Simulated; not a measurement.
# HfGe2: the spin part of the Knight shift

Aim: the contact shift that conduction electrons give to the nuclei of HfGe2, and how far it is converged.

Method: DFT, PBE, plane-wave PAW, default files (PAW set soft_2), collinear spin, scalar-relativistic.

### 1. The structure

Symmetry: Cmcm, No. 63, orthorhombic system. The conventional cell has a = 3.815 Å, b = 15.004 Å, c = 3.780 Å, α = 90.00°, β = 90.00°, γ = 90.00°. Hf has 8 Ge at 2.78 to 2.88 Å nearest. Nearest to Ge lie 2 Ge at 2.59 Å and 4 Hf at 2.78 Å. Nearest to Ge lie 4 Ge at 2.69 Å and 4 Hf at 2.87 to 2.88 Å. Farther neighbours are not listed.

The cell is an entry of the Crystallography Open Database; it need not be the form that is stable at ambient conditions.

### 2. The crystal in a Zeeman field

A field acting on the spins alone polarises the electrons at the Fermi level, and through exchange the cores. The spin density that this leaves at a nucleus gives the contact field (2μ₀/3) μB ρ_s, and its ratio to B is the isotropic contact shift K; the spin-dipolar anisotropy is not included. The field, 400 T, is far above laboratory fields so that the moment stands clear of numerical noise; it splits the spins by 46 meV, against a smearing of 50 meV. The net moment comes from states near the Fermi level, so the mesh must be dense.

Contents of input.yaml:

```yaml
crystal:
  lattice:
    - [1.9077, -7.502, 0.0]
    - [1.9077, 7.502, 0.0]
    - [0.0, 0.0, 3.7798]
  atoms:
    - { symbol: Hf, position: [0.106, 0.894, 0.25] }
    - { symbol: Hf, position: [0.894, 0.106, 0.75] }
    - { symbol: Ge, position: [0.441, 0.559, 0.25] }
    - { symbol: Ge, position: [0.559, 0.441, 0.75] }
    - { symbol: Ge, position: [0.75, 0.25, 0.25] }
    - { symbol: Ge, position: [0.25, 0.75, 0.75] }
kpoints:
  mp_grid: { grid: [9, 9, 9] }
scf:
  lower_state_search: "off"
  occupations: { method: fermi_dirac, width: 0.05 }
  convergence: { dr2_threshold: 1.0e-10 }
hamiltonian:
  xc: pbe
output:
  efg:
    contact_densities: true
    quadrupole_moments_barn: { Hf: 3.365, Ge: -0.196 }
  forces: false
  dos: { de: 0.02 }
  write_density: true
  write_potential: true
  elf: true
  volumetric_format: npy
magnetization:
  spin_polarized: true
  magnetic_field: 400
```

On the command line:

```sh
$ dft run input.yaml --threads 4 --pin off --max-ram 8192MiB --backend cpu --events-out ev --progress --plain --runs-dir out
```

Numbers of over 12 decimals in the logs are rounded to 6 here.

Log:

```text
[a pick of lines, long numbers rounded; other set-up, energy and force rows are left out]
Functional definition: PBE
Basis set: ecut = 420 eV, 2095 PW (Γ), FFT grids on a1+a2, a2, a3
Symmetry: 8 space group operations
k-points: 125 of 729
SCF iter   1: F=—  HF=-48628.949054 eV  |F-HF|=—  |Δ(HF+E_count)|=         —  Δρ=3.56e-2 (↑3.56e-2 ↓3.54e-2)  dr2=1.63e1  dr2_m=4.87e-5  M=0.035 μB ∫|m|=0.035 μB  β_m=1.00  ethr=3.10e-3  ⟨swp⟩=5.2  Hψ=49131  notcnv=0  defer=83
preconditioner: auto → Kerker (q_TF=auto, 2.727 Å⁻¹)  [metal: Δε(μ)=0.012 eV  Ē_g=19.690 eV  σ=0.050 eV  W_gap=0.06  n_scr=44 (ndim 8)  ℏωp=36.4 eV  f_vac=0.000  D(μ)=1.49/eV (n_scr^D=2)]
SCF iter   2: F=—  HF=-48627.043646 eV  |F-HF|=—  |Δ(HF+E_count)|=    1.91e0  Δρ=2.36e-2 (↑2.36e-2 ↓2.36e-2)  dr2=7.80e0  dr2_m=8.19e-6  M=0.049 μB ∫|m|=0.049 μB  β_m=1.00  ethr=3.10e-3  ⟨swp⟩=3.0  Hψ=32332  notcnv=0  defer=610
SCF iter   3: F=—  HF=-48622.482866 eV  |F-HF|=—  |Δ(HF+E_count)|=    4.56e0  Δρ=1.99e-2 (↑1.99e-2 ↓1.95e-2)  dr2=1.28e0  dr2_m=3.43e-1  M=3.616 μB ∫|m|=3.616 μB  ethr=3.10e-3  ⟨swp⟩=4.0  Hψ=29792  notcnv=0  defer=612
SCF iter   4: F=—  HF=-48625.181991 eV  |F-HF|=—  |Δ(HF+E_count)|=         —  Δρ=1.77e-2 (↑1.77e-2 ↓1.70e-2)  dr2=6.33e-1  dr2_m=2.61e-1  M=0.484 μB ∫|m|=0.530 μB  β_m=0.30  ethr=1.18e-3  ⟨swp⟩=2.3  Hψ=20663  notcnv=0  defer=705
SCF iter   5: F=—  HF=-48625.295280 eV  |F-HF|=—  |Δ(HF+E_count)|=   1.13e-1  Δρ=1.32e-2 (↑1.32e-2 ↓1.29e-2)  dr2=4.72e-1  dr2_m=1.42e-1  M=0.365 μB ∫|m|=0.403 μB  β_m=0.30  ethr=5.86e-4  ⟨swp⟩=1.0  Hψ=15557  notcnv=0  defer=705
SCF iter   6: F=—  HF=-48625.405070 eV  |F-HF|=—  |Δ(HF+E_count)|=   1.10e-1  Δρ=9.40e-3 (↑9.40e-3 ↓8.91e-3)  dr2=1.92e-2  dr2_m=7.65e-2  M=0.280 μB ∫|m|=0.312 μB  β_m=0.30  ethr=4.37e-4  ⟨swp⟩=2.9  Hψ=32095  notcnv=0  defer=707
SCF iter   7: F=—  HF=-48625.398622 eV  |F-HF|=—  |Δ(HF+E_count)|=   6.45e-3  Δρ=6.93e-3 (↑6.93e-3 ↓6.43e-3)  dr2=1.52e-2  dr2_m=4.12e-2  M=0.226 μB ∫|m|=0.251 μB  β_m=0.30  ethr=1.78e-5  ⟨swp⟩=2.2  Hψ=31605  notcnv=0  defer=595
SCF iter   8: F=—  HF=-48625.414827 eV  |F-HF|=—  |Δ(HF+E_count)|=   1.62e-2  Δρ=4.89e-3 (↑4.89e-3 ↓4.72e-3)  dr2=3.72e-3  dr2_m=2.23e-2  M=0.185 μB ∫|m|=0.204 μB  β_m=0.30  ethr=1.40e-5  ⟨swp⟩=2.0  Hψ=29065  notcnv=0  defer=595
SCF iter   9: F=—  HF=-48625.431678 eV  |F-HF|=—  |Δ(HF+E_count)|=   1.69e-2  Δρ=3.62e-3 (↑3.62e-3 ↓3.51e-3)  dr2=2.45e-3  dr2_m=1.22e-2  M=0.153 μB ∫|m|=0.167 μB  β_m=0.65  ethr=3.44e-6  ⟨swp⟩=2.5  Hψ=24983  notcnv=0  defer=595
SCF iter  10: F=—  HF=-48625.454474 eV  |F-HF|=—  |Δ(HF+E_count)|=   2.28e-2  Δρ=4.92e-4 (↑4.92e-4 ↓4.63e-4)  dr2=9.58e-4  dr2_m=8.48e-5  M=0.058 μB ∫|m|=0.059 μB  β_m=0.63  ethr=2.27e-6  ⟨swp⟩=2.0  Hψ=29945  notcnv=0  defer=595
SCF iter  11: F=—  HF=-48625.454413 eV  |F-HF|=—  |Δ(HF+E_count)|=         —  Δρ=2.81e-4 (↑2.81e-4 ↓2.40e-4)  dr2=2.45e-4  dr2_m=4.89e-5  M=0.043 μB ∫|m|=0.043 μB  β_m=0.63  ethr=8.87e-7  ⟨swp⟩=5.0  Hψ=35871  notcnv=0  defer=610
SCF iter  12: F=—  HF=-48625.454428 eV  |F-HF|=—  |Δ(HF+E_count)|=   1.44e-5  Δρ=1.67e-4 (↑1.67e-4 ↓1.41e-4)  dr2=1.56e-4  dr2_m=1.05e-5  M=0.046 μB ∫|m|=0.047 μB  β_m=0.65  ethr=2.27e-7  ⟨swp⟩=2.0  Hψ=22268  notcnv=0  defer=608
SCF iter  13: F=—  HF=-48625.454427 eV  |F-HF|=—  |Δ(HF+E_count)|=   3.11e-7  Δρ=7.91e-5 (↑7.91e-5 ↓6.73e-5)  dr2=5.60e-5  dr2_m=2.24e-6  M=0.048 μB ∫|m|=0.048 μB  β_m=0.66  ethr=1.44e-7  ⟨swp⟩=2.0  Hψ=29080  notcnv=0  defer=608
SCF iter  14: F=—  HF=-48625.454420 eV  |F-HF|=—  |Δ(HF+E_count)|=   7.61e-6  Δρ=2.97e-5 (↑2.97e-5 ↓2.96e-5)  dr2=1.16e-5  dr2_m=1.56e-7  M=0.050 μB ∫|m|=0.050 μB  β_m=0.83  ethr=5.19e-8  ⟨swp⟩=2.0  Hψ=22051  notcnv=0  defer=608
SCF iter  15: F=—  HF=-48625.454421 eV  |F-HF|=—  |Δ(HF+E_count)|=   1.03e-6  Δρ=6.68e-6 (↑4.70e-6 ↓6.68e-6)  dr2=3.61e-7  dr2_m=9.91e-9  M=0.050 μB ∫|m|=0.050 μB  β_m=0.86  ethr=1.08e-8  ⟨swp⟩=2.0  Hψ=22082  notcnv=0  defer=608
SCF iter  16: F=—  HF=-48625.454421 eV  |F-HF|=—  |Δ(HF+E_count)|=   1.53e-7  Δρ=5.06e-6 (↑5.06e-6 ↓4.16e-6)  dr2=6.57e-8  dr2_m=4.35e-9  M=0.050 μB ∫|m|=0.050 μB  β_m=0.79  ethr=3.34e-10  ⟨swp⟩=2.0  Hψ=29107  notcnv=0  defer=608
SCF iter  17: F=—  HF=-48625.454421 eV  |F-HF|=—  |Δ(HF+E_count)|=   5.25e-8  Δρ=2.06e-6 (↑1.96e-6 ↓2.06e-6)  dr2=1.16e-8  dr2_m=2.36e-9  M=0.050 μB ∫|m|=0.050 μB  β_m=0.89  ethr=6.08e-11  ⟨swp⟩=2.0  Hψ=29109  notcnv=0  defer=608
SCF iter  18: F=—  HF=-48625.454421 eV  |F-HF|=—  |Δ(HF+E_count)|=  6.11e-10  Δρ=3.25e-7 (↑3.08e-7 ↓3.25e-7)  dr2=2.03e-10  dr2_m=5.62e-11  M=0.050 μB ∫|m|=0.050 μB  β_m=0.94  ethr=1.07e-11  ⟨swp⟩=2.0  Hψ=29119  notcnv=0  defer=608
SCF iter  19: F=-48625.454421 eV  HF=-48625.454421 eV  |F-HF|=1.46e-11  |Δ(HF+E_count)|=  1.89e-10  Δρ=8.71e-8 (↑8.71e-8 ↓7.46e-8)  dr2=1.82e-11  dr2_m=3.02e-12  M=0.050 μB ∫|m|=0.050 μB  β_m=0.97  ethr=1.00e-12  ⟨swp⟩=7.5  Hψ=54272  notcnv=0
SCF iter  20: F=-48625.454421 eV  HF=-48625.454421 eV  |F-HF|=0.00e0  |Δ(HF+E_count)|=    0.00e0  Δρ=2.03e-8 (↑1.96e-8 ↓2.03e-8)  dr2=1.94e-12  dr2_m=6.27e-14  M=0.050 μB ∫|m|=0.050 μB  ethr=1.00e-12  ⟨swp⟩=2.0  Hψ=37169  notcnv=0
SCF converged after 20 iterations
Magnetization: 0.0498 μB (54.0249 up, 53.9751 down)
Absolute magnetization: 0.0499 μB (∫|ρ↑−ρ↓|, with the PAW one-centre terms)
Per-site moments (μB) at R_I (Å): [(0.00664804, 1.145260), (0.00664804, 1.145260), (0.00277643, 1.068231), (0.00277643, 1.068231), (0.0048941, 1.107702), (0.0048941, 1.107702)]
Free energy (F): -48625.454421 eV
Fermi energy:    16.489656 eV
--- PAW observables at the nuclei: V_zz in 10²¹ V/m², potentials from the cell's mean, atoms counted from 1 ---
  atom   1  Hf V_zz =    -2.117575   η = 0.3479   by run symmetry: allowed   C_q = -172.2972 MHz
            electrostatic potential = -14180.383833 V   contact ρ = 7528532.874386 e/Å³   contact ρ_s (e/Å³): all electrons +0.105048, valence +0.106241
  atom   2  Hf V_zz =    -2.117575   η = 0.3479   by run symmetry: allowed   C_q = -172.2972 MHz
            electrostatic potential = -14180.383833 V   contact ρ = 7528532.874386 e/Å³   contact ρ_s (e/Å³): all electrons +0.105048, valence +0.106241
  atom   3  Ge V_zz =   +13.080079   η = 0.4440   by run symmetry: allowed   C_q = -61.9899 MHz
            electrostatic potential = -4329.314165 V   contact ρ = 210257.351956 e/Å³   contact ρ_s (e/Å³): all electrons +0.013766, valence +0.013388
  atom   4  Ge V_zz =   +13.080079   η = 0.4440   by run symmetry: allowed   C_q = -61.9899 MHz
            electrostatic potential = -4329.314165 V   contact ρ = 210257.351956 e/Å³   contact ρ_s (e/Å³): all electrons +0.013766, valence +0.013388
  atom   5  Ge V_zz =   -11.061018   η = 0.0320   by run symmetry: allowed   C_q = +52.4210 MHz
            electrostatic potential = -4329.426957 V   contact ρ = 210257.674207 e/Å³   contact ρ_s (e/Å³): all electrons +0.326767, valence +0.321185
  atom   6  Ge V_zz =   -11.061018   η = 0.0320   by run symmetry: allowed   C_q = +52.4210 MHz
            electrostatic potential = -4329.426957 V   contact ρ = 210257.674207 e/Å³   contact ρ_s (e/Å³): all electrons +0.326767, valence +0.321185
--- Band table (eV; the first three rows and the last of 250) ---
  k-point 0 ↑: bands = ["-45.9945", "-45.9921", "-14.7304", "-14.6901", "-14.6810", "-14.6553", "-14.6510", "-14.6334", "-8.4531", "-8.3978", "-8.3547", "-8.3194", "-8.3149", "-8.2982", "-8.2663", "-8.2642", "-8.2603", "-8.2389", "-8.2179", "-8.2093", "-8.1626", "-8.1499", "-8.1477", "-8.0936", "-8.0727", "-8.0725", "-8.0303", "-8.0081", "3.5109", "4.0041", "4.0059", "4.0107", "4.0116", "4.0128", "4.0132", "4.0157",  [...]
  k-point 1 ↑: bands = ["-45.9942", "-45.9920", "-14.7280", "-14.6895", "-14.6809", "-14.6659", "-14.6512", "-14.6431", "-8.4489", "-8.3932", "-8.3451", "-8.3202", "-8.3174", "-8.2975", "-8.2655", "-8.2653", "-8.2582", "-8.2369", "-8.2174", "-8.2089", "-8.1578", "-8.1476", "-8.1457", "-8.0978", "-8.0752", "-8.0748", "-8.0337", "-8.0194", "3.6506", "4.0056", "4.0064", "4.0108", "4.0109", "4.0130", "4.0139", "4.0145",  [...]
  k-point 2 ↑: bands = ["-45.9935", "-45.9917", "-14.7228", "-14.6906", "-14.6880", "-14.6810", "-14.6661", "-14.6541", "-8.4362", "-8.3806", "-8.3255", "-8.3222", "-8.3162", "-8.2980", "-8.2794", "-8.2610", "-8.2414", "-8.2328", "-8.2156", "-8.2081", "-8.1450", "-8.1408", "-8.1399", "-8.1101", "-8.0825", "-8.0816", "-8.0516", "-8.0435", "3.9672", "4.0045", "4.0093", "4.0110", "4.0111", "4.0126", "4.0161", "4.0191",  [...]
  k-point 124 ↓: bands = ["-45.9424", "-45.9420", "-14.6863", "-14.6861", "-14.6324", "-14.6309", "-14.6252", "-14.6174", "-8.3435", "-8.3165", "-8.2951", "-8.2738", "-8.2689", "-8.2624", "-8.1945", "-8.1866", "-8.1704", "-8.1632", "-8.1614", "-8.1395", "-8.1104", "-8.1102", "-8.0712", "-8.0704", "-8.0584", "-8.0570", "-8.0541", "-8.0316", "4.0459", "4.0482", "4.0539", "4.0542", "4.0587", "4.0596", "4.0628", "4.0641" [...]
```

It took 71 s on 4 threads of Arm Neoverse V1, shared host; peak memory 1.4 GiB.

The moment is 0.0498 μB a cell, a spin susceptibility of 11.6 × 10⁻⁶ emu per mole of atoms. With 7.769 T for 1 e/Å³:

```tsv
site	nucleus	contact shift (ppm)	from valence states	rest (mostly cores)
Hf	177Hf	2040	2060	-23
Ge(1)	73Ge	267	260	7.3
Ge(2)	73Ge	6350	6240	108
```

The split depends on the files: semicore shells that they treat as valence count in the first part.

### 3. Is the response linear?

The shift is a ratio that holds only while the moment grows in step with the field, so the field is doubled.

input.yaml, as its differences from that of step 2:

```diff
@@ -25,9 +25,4 @@
   forces: false
-  dos: { de: 0.02 }
-  write_density: true
-  write_potential: true
-  elf: true
-  volumetric_format: npy
 magnetization:
   spin_polarized: true
-  magnetic_field: 400
+  magnetic_field: 800
```

Log:

```text
[a pick of lines, long numbers rounded; other set-up, energy and force rows are left out]
[...]
Basis set: ecut = 420 eV, 2095 PW (Γ), FFT grids on a1+a2, a2, a3
Symmetry: 8 space group operations
k-points: 125 of 729
[...]
SCF converged after 20 iterations
Magnetization: 0.0974 μB (54.0487 up, 53.9513 down)
Absolute magnetization: 0.0976 μB (∫|ρ↑−ρ↓|, with the PAW one-centre terms)
Per-site moments (μB) at R_I (Å): [(0.013042, 1.145260), (0.013042, 1.145260), (0.0053895, 1.068231), (0.0053895, 1.068231), (0.00957751, 1.107702), (0.00957751, 1.107702)]
Free energy (F): -48625.456130 eV
Fermi energy:    16.488021 eV
[...]
atom   1  Hf V_zz =    -2.118841   η = 0.3420   by run symmetry: allowed   C_q = -172.4002 MHz
[...]
atom   2  Hf V_zz =    -2.118841   η = 0.3420   by run symmetry: allowed   C_q = -172.4002 MHz
[...]
atom   3  Ge V_zz =   +13.082565   η = 0.4464   by run symmetry: allowed   C_q = -62.0017 MHz
[...]
atom   4  Ge V_zz =   +13.082565   η = 0.4464   by run symmetry: allowed   C_q = -62.0017 MHz
[...]
atom   5  Ge V_zz =   -11.054909   η = 0.0316   by run symmetry: allowed   C_q = +52.3921 MHz
[...]
atom   6  Ge V_zz =   -11.054909   η = 0.0316   by run symmetry: allowed   C_q = +52.3921 MHz
[...]
```

Wall time 69 s (4 threads); peak memory 1.3 GiB.

The moment goes from 0.0498 to 0.0974 μB, a factor of 1.96, and the shift of Hf from 2040 to 1970 ppm. The response is not linear at these fields: Hf moves by -67 ppm, so the values depend on the field used.

### 4. How settled the numbers are

Each row names what differs in the settings from the first run, the PAW files staying the same unless named (PBE, default files (PAW set soft_2), mesh 9×9×9, fermi dirac smearing of 0.05 eV, cutoff 420 eV, 400 T). Shifts in ppm; times on 4 threads of Arm Neoverse V1, shared host.

```tsv
run	time	χ_s (10⁻⁶ emu/mol)	Hf	Ge(1)	Ge(2)
first run	71 s	11.6	2040	267	6350
50 T	63 s	11.7	2070	270	6410
cold 0.05 eV	63 s	17.0	3280	224	9800
mesh 5×5×5	16 s	14.4	4280	423	3720
```

### 5. Outcome

```yaml
177hf_contact_shift: 2040 ppm
73ge_contact_shift_ge_1: 267 ppm
73ge_contact_shift_ge_2: 6350 ppm
spin_susceptibility: 11.6 × 10⁻⁶ emu per mole of atoms
```

What this shows: The spin part of the Knight shift is 2040 ppm on Hf, 267 ppm on Ge(1) and 6350 ppm on Ge(2) in the first run. For its size, with shifts under 60 ppm counted as 60, Hf moves most with the settings. Another form of smearing at the same width (cold) changes the shift of Hf by +61 %; it is narrower in effect than Fermi-Dirac smearing, so mesh noise enters. No row of the table has a finer mesh on this cell, so the value may still hold a sampling error; the coarser mesh 5×5×5 differs by +110 % on Hf. Over the rows of this table on the first cell the shift spans 2040 to 4280 ppm on Hf, 224 to 423 ppm on Ge(1) and 3720 to 9800 ppm on Ge(2). 1 further run of this session (failed, refused or on trial settings) is not shown. The orbital shift is left out; on d- and f-block metals such as Hf it can be large. Spin-orbit coupling is missing.

[Logs are printed without paths, hosts, clocks, repeated set-up lines and the standing remarks that a program may print on its own settings, such as how far it seeks lower states.]

[Hosts, paths, dates, database ids (printed as entryN), source tags and the programs' standing remarks are cut or masked in the printed files.]
